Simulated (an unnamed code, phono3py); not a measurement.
Records of electronic-structure calculations.

```
! title: Scattering channels in BAs (F-43m), one at a time
! method: DFT r2SCAN, scalar-relativistic, plane waves, PAW; phono3py on the unnamed code's force constants (and 1 further level or step)
! program: the unnamed code and phono3py 4.10.0
! settings of one run: third order supercell 3×3×3, 6×6×6 supercell, pair cutoff 4.117 Å, dipole term on, q-mesh of the transport sums 23×23×23, isotopes natural, solver RTA, delta function tetrahedron
! notes: The last step of the mesh series (21 to 25) moves κ at 300 K by -0.3 %, while the coarsest mesh gives 146 % of the densest value. A measured thermal conductivity near room temperature is 1160 W/m/K (arxiv:1910.02152); the calculated 3125 W/m/K differs by +169 %. Four-phonon, defect and boundary scattering, which are left out, would lower the calculated value; thermal expansion is left out too.
! κ at 300 K, RTA, natural isotopes, mesh 23×23×23: 1786 W/m/K
! κ at 300 K, RTA, pure, mesh 23×23×23: 2357 W/m/K
! κ at 300 K, LBTE, mesh 19×19×19: 3125 W/m/K
! κ at 300 K, no dipole term, mesh 23×23×23: 1787 W/m/K
CELL_PARAMETERS angstrom
0.00000 2.39192 2.39192
2.39192 0.00000 2.39192
2.39192 2.39192 0.00000
ATOMIC_POSITIONS crystal
B 0.00000 0.00000 0.00000
As 0.25000 0.25000 0.25000
```

Wall times in the study that this comes from, which may hold more runs than are used here (r2SCAN, BAs, 2 atoms in the unit cell, third-order supercell 3×3×3), on shared hosts:

| program | run | k-mesh | cutoff | q-mesh | supercell | dense mesh | hardware | runs | wall time |
| --- | --- | --- | --- | --- | --- | --- | --- | --- | --- |
| phono3py | three-phonon scattering from given force constants | – | – | – | 6×6×6 | 23×23×23 | 8 threads of Arm Neoverse V1 | 8 | 74 to 82 s each |
| phono3py | three-phonon scattering from given force constants (altered settings) | – | – | – | 6×6×6 | 5×5×5 | 8 threads of Arm Neoverse V1 | 1 | 2.2 s |
| phono3py | three-phonon scattering from given force constants (altered settings) | – | – | – | 6×6×6 | 7×7×7 | 8 threads of Arm Neoverse V1 | 1 | 2.2 s |
| phono3py | three-phonon scattering from given force constants (altered settings) | – | – | – | 6×6×6 | 11×11×11 | 8 threads of Arm Neoverse V1 | 1 | 3.3 s |
| phono3py | three-phonon scattering from given force constants | – | – | – | 6×6×6 | 15×15×15 | 8 threads of Arm Neoverse V1 | 1 | 8.9 s |
| phono3py | three-phonon scattering from given force constants | – | – | – | 6×6×6 | 21×21×21 | 8 threads of Arm Neoverse V1 | 1 | 48 s |
| phono3py | three-phonon scattering from given force constants | – | – | – | 6×6×6 | 25×25×25 | 8 threads of Arm Neoverse V1 | 2 | 2.2 s to 2.1 min each |
| phono3py | three-phonon scattering from given force constants | – | – | – | 6×6×6 | 19×19×19 | 8 threads of Arm Neoverse V1 | 1 | 4.2 min |
| phono3py | three-phonon scattering from given force constants (altered settings) | – | – | – | 6×6×6 | 23×23×23 | 8 threads of Arm Neoverse V1 | 2 | 72 to 73 s each |
| phono3py | three-phonon scattering from given force constants (altered settings) | – | – | – | 6×6×6 | – | 8 threads of Arm Neoverse V1 | 1 | 3.1 s |
| unnamed code | finite-displacement phonons and thermal conductivity | 6×6×6 | 500 eV | 6×6×6 | – | 23×23×23 | 1 × NVIDIA GB200 with 18 threads of Arm Neoverse V2 | 1 | 2.2 min |

Each time is that of one step. Some steps read the files of earlier runs, which need not all be listed here.

[Logs are printed without paths, hosts, clocks, repeated set-up lines and the standing remarks that a program may print on its own settings, such as how far it seeks lower states.]

[Hosts, paths, dates, database ids (printed as entryN), source tags and the programs' standing remarks are cut or masked in the printed files.]

[A step with changed settings may run another functional than the one named; its input shows which.]
